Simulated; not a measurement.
# Luttinger parameters of boron arsenide and the hole masses along [110]

**What is wanted.** A model of hole transport or of a p-type layer in zinc-blende boron arsenide needs the valence-band top in every direction, not only along the two axes for which masses are at hand. Three Luttinger parameters carry that information. They are fixed here from the heavy- and light-hole masses along [100] and [111], and then used to predict the masses along [110]. The gap of BAs is indirect, so the parameters describe the holes at Γ and say nothing about the electrons, which sit elsewhere in the zone.

## The model and its range

With spin-orbit coupling the valence-band top at Γ is a fourfold level with $j=3/2$. Terms quadratic in $k$ are even under time reversal, so they can multiply only the unit matrix and the five traceless symmetrised products of two $J$ matrices. Cubic symmetry sorts these five into a group of two and a group of three, which leaves three constants. Counting hole energy as positive,

$$H=\frac{\hbar^2}{2m_0}\Big[\big(\gamma_1+\tfrac52\gamma_2\big)k^2-2\gamma_2\sum_i k_i^2J_i^2-4\gamma_3\sum_{i<j}k_ik_j\{J_iJ_j\}\Big],$$

with $\{J_iJ_j\}=(J_iJ_j+J_jJ_i)/2$.

Two approximations enter. The split-off band is left out, so hole energies must be small against the split-off energy $\Delta$; beyond that the light-hole band bends. Terms linear in $k$, which the missing inversion centre allows, are also dropped. The masses used are means over each pair of bands, which removes the linear terms only to first order.

## Eigenvalues

Write $H=(\hbar^2/2m_0)(\gamma_1k^2-M)$. The term $\tfrac52\gamma_2k^2$ makes $M$ traceless:

$$M=2\gamma_2\sum_i k_i^2\big(J_i^2-\tfrac54\big)+4\gamma_3\sum_{i<j}k_ik_j\{J_iJ_j\}.$$

Now define

$$\Gamma_1=\tfrac{2}{\sqrt3}\{J_yJ_z\},\quad \Gamma_2=\tfrac{2}{\sqrt3}\{J_zJ_x\},\quad \Gamma_3=\tfrac{2}{\sqrt3}\{J_xJ_y\},$$

$$\Gamma_4=\tfrac{1}{\sqrt3}(J_x^2-J_y^2),\quad \Gamma_5=J_z^2-\tfrac54 .$$

In the basis $J_z=\tfrac32,\tfrac12,-\tfrac12,-\tfrac32$, let Pauli matrices $\tau$ act between the upper and lower two states and $\sigma$ within each two. The five matrices are then $\tau_z\sigma_y,\ \tau_z\sigma_x,\ \tau_y,\ \tau_x,\ \tau_z\sigma_z$. Each squares to one, and any two anticommute.

Since $J_x^2+J_y^2+J_z^2=\tfrac{15}{4}$, one has $J_{x,y}^2-\tfrac54=\tfrac12(-\Gamma_5\pm\sqrt3\,\Gamma_4)$. Hence $M=\sum_a d_a\Gamma_a$ with

$$d_1=2\sqrt3\,\gamma_3k_yk_z,\quad d_2=2\sqrt3\,\gamma_3k_zk_x,\quad d_3=2\sqrt3\,\gamma_3k_xk_y,$$

$$d_4=\sqrt3\,\gamma_2(k_x^2-k_y^2),\quad d_5=\gamma_2(2k_z^2-k_x^2-k_y^2).$$

The cross terms cancel in $M^2$, which is therefore a number. With $Q=k_x^2k_y^2+k_y^2k_z^2+k_z^2k_x^2$,

$$d_4^2+d_5^2=4\gamma_2^2(k^4-3Q),\qquad d_1^2+d_2^2+d_3^2=12\gamma_3^2Q,$$

$$M^2=4\big[\gamma_2^2k^4+3(\gamma_3^2-\gamma_2^2)Q\big].$$

Because $M$ has no trace, each sign of the root occurs twice:

$$E=\frac{\hbar^2}{2m_0}\Big[\gamma_1k^2\mp2\sqrt{\gamma_2^2k^4+3(\gamma_3^2-\gamma_2^2)Q}\Big].$$

The upper sign gives the heavy holes. In units of $k^4$, $Q$ is 0 along [100], 1/4 along [110] and 1/3 along [111]. Comparison with $E=\hbar^2k^2/2m$ gives

$$\frac{m_0}{m^{100}}=\gamma_1\mp2|\gamma_2|,\qquad \frac{m_0}{m^{111}}=\gamma_1\mp2|\gamma_3|,$$

$$\frac{m_0}{m^{110}}=\gamma_1\mp R,\qquad R=\sqrt{\gamma_2^2+3\gamma_3^2}.$$

## Data

The starting structure was taken from the Crystallography Open Database, and cell and atoms were relaxed with r²SCAN. The masses are curvatures from finite differences of the computed bands, over steps of one to a few hundredths of an inverse ångström.

| quantity | symbol | value | unit | origin |
| --- | --- | --- | --- | --- |
| heavy-hole mass along [100] | $m_{hh}^{100}$ | 0.222 | m₀ | computed [1] |
| light-hole mass along [100] | $m_{lh}^{100}$ | 0.210 | m₀ | computed [1] |
| heavy-hole mass along [111] | $m_{hh}^{111}$ | 0.527 | m₀ | computed [1] |
| light-hole mass along [111] | $m_{lh}^{111}$ | 0.136 | m₀ | computed [1] |
| split-off energy (context) | $\Delta$ | 0.214 | eV | computed [1] |
| fundamental gap, indirect, from the Γ point to the point 0.79 of the way from Γ to X (context) | $E_g$ | 1.31 | eV | computed [1] |
| measured gap of the crystal, as context (indirect gap from Tauc plot of optical absorption) | $E_g^{exp}$ | 1.82 | eV | measured [2] |

[1] Computed: unnamed code, DFT r2SCAN, spin-orbit coupling, plane waves, PAW; PAW set soft_1.

[2] Measured: "Photoluminescence mapping and time-domain thermo-photoluminescence for rapid imaging and measurement of thermal conductivity of boron arsenide" (2019, arXiv:1910.07149); 300 K; UV-visible absorption, indirect Tauc plot; three thin as-grown single crystals with the same absorption edge; Extrapolated from an indirect Tauc plot at room temperature; samples show defect-related sub-gap absorption tails; phonon and exciton energies not separated; not quite like for like: wide_or_extrapolated_fit.

## The three parameters

Masses are entered in units of $m_0$, so the parameters are pure numbers. Half the sum and a quarter of the difference of the inverse [100] masses give

$$\gamma_1=\frac12\left(\frac1{0.210}+\frac1{0.222}\right)=4.633,$$

$$\gamma_2=\frac14\left(\frac1{0.210}-\frac1{0.222}\right)=0.06435.$$

The [111] masses give

$$\gamma_3=\frac14\left(\frac1{0.136}-\frac1{0.527}\right)=1.364.$$

They also give $\gamma_1$ a second time:

$$\gamma_1'=\frac12\left(\frac1{0.136}+\frac1{0.527}\right)=4.625.$$

The two values of $\gamma_1$ agree within the rounding of the masses.

The masses fix only the sizes of $\gamma_2$ and $\gamma_3$. Both are taken as positive, as is usual for such a band. For $\gamma_2$, which is very small here, custom is a weak guide.

## Masses along [110]

$$R=\sqrt{0.06435^2+3\times1.364^2}=2.363$$

$$m_{hh}^{110}=\frac{m_0}{4.633-2.363}=0.441\,m_0$$

$$m_{lh}^{110}=\frac{m_0}{4.633+2.363}=0.143\,m_0$$

Only $\gamma_2^2$ enters, and it is negligible beside $3\gamma_3^2$. The doubtful sign therefore has no effect on these masses.

## Warping and the spherical shortcut

Many device models use one heavy-hole mass for all directions. The rotationally invariant part of $M$ weights the five matrices equally; two carry $\gamma_2$ and three carry $\gamma_3$. Both constants are thus replaced by $(2\gamma_2+3\gamma_3)/5$, and twice this mean divided by $\gamma_1$ is

$$\mu=\frac{6\times1.364+4\times0.06435}{5\times4.633}=0.364.$$

The warping left out is measured by

$$\delta=\frac{\gamma_3-\gamma_2}{\gamma_1}=\frac{1.364-0.06435}{4.633}=0.281.$$

The spherical heavy-hole mass is

$$\bar m_{hh}=\frac{m_0}{4.633\times(1-0.364)}=0.339\,m_0.$$

For a thin [001] layer, the diagonal element of $H$ for $J_z=\pm3/2$ and in-plane $k$ gives

$$m_{hh}^{\parallel}=\frac{m_0}{\gamma_1+\gamma_2}=\frac{m_0}{4.633+0.06435}=0.213\,m_0.$$

This last value is not a design figure. It drops the couplings through $\gamma_3$, which are large, while the small $\gamma_2$ leaves the $J_z=\pm3/2$ and $\pm1/2$ subbands close together.

A negative $\gamma_2$ would lower $\mu$ by about 0.02, raise $\delta$ by about 0.03, and change the spherical and in-plane masses by a few per cent. Projecting the heavier [001] pair of bands on $J_z$ would settle the sign: $\pm3/2$ means positive.

## How far the masses can be trusted

| quantity | model | reference value | unit | model less reference |
| --- | --- | --- | --- | --- |
| heavy-hole mass along [110] | 0.441 | 0.444 (a) | m₀ | −0.0030 (−0.7 %) |
| light-hole mass along [110] | 0.143 | 0.143 (a) | m₀ | 0 (+0.0 %) |
| heavy-hole mass along [110], spherical approximation | 0.339 | 0.444 (a) | m₀ | −0.105 (−24 %) |

(a) Full calculation, as in [1].

The reference masses are curvatures of the computed bands along [110], which were not used in the fit. Both predictions agree with them. The heavy-hole mass is the inverse of a difference, so rounding in the input masses alone can move it by about one per cent, more than the gap seen in the table. The three parameters therefore reproduce the computed band top in a direction they were not fitted to.

The spherical mass misses by far more than rounding, and the derivation shows why: it replaces $R$ by $\gamma_1\mu$, roughly 1.7, and so makes the [110] heavy hole too light. For this crystal the warped form should be kept wherever direction matters.

Estimate and reference rest on the same Kohn-Sham bands, so their agreement does not test the functional. Such functionals usually make gaps and light masses too small. The computed indirect gap is indeed about half an electronvolt below the measured one, although the latter is extrapolated from room-temperature absorption with defect-related tails. That shortfall cannot be turned into a mass correction, because the curvatures at Γ depend on energy differences at Γ, not on the indirect gap. If the true $\gamma_1$ and $\gamma_3$ were both ten per cent smaller, the [110] masses would be about ten per cent larger; an error of ten per cent in $\gamma_1$ alone would move the heavy mass by about twenty. Quasiparticle bands near Γ, or cyclotron resonance with the field turned through several crystal directions, would reduce this doubt.

Wall times in the study that this comes from, which may hold more runs than are used here (r2SCAN, spin-orbit, BAs, 2 atoms, k-mesh 8×8×8, cutoff 500 eV), all on 4 threads of Intel Xeon at 2.50GHz (Skylake/Cascade Lake), shared host:

| run | runs | wall time |
| --- | --- | --- |
| cell relaxation | 2 | 26 to 38 s each |
| SCF and states at listed k-points, from a saved state | 1 | 21 s |

Each time is that of one step. Some steps read the files of earlier runs, which need not all be listed here.
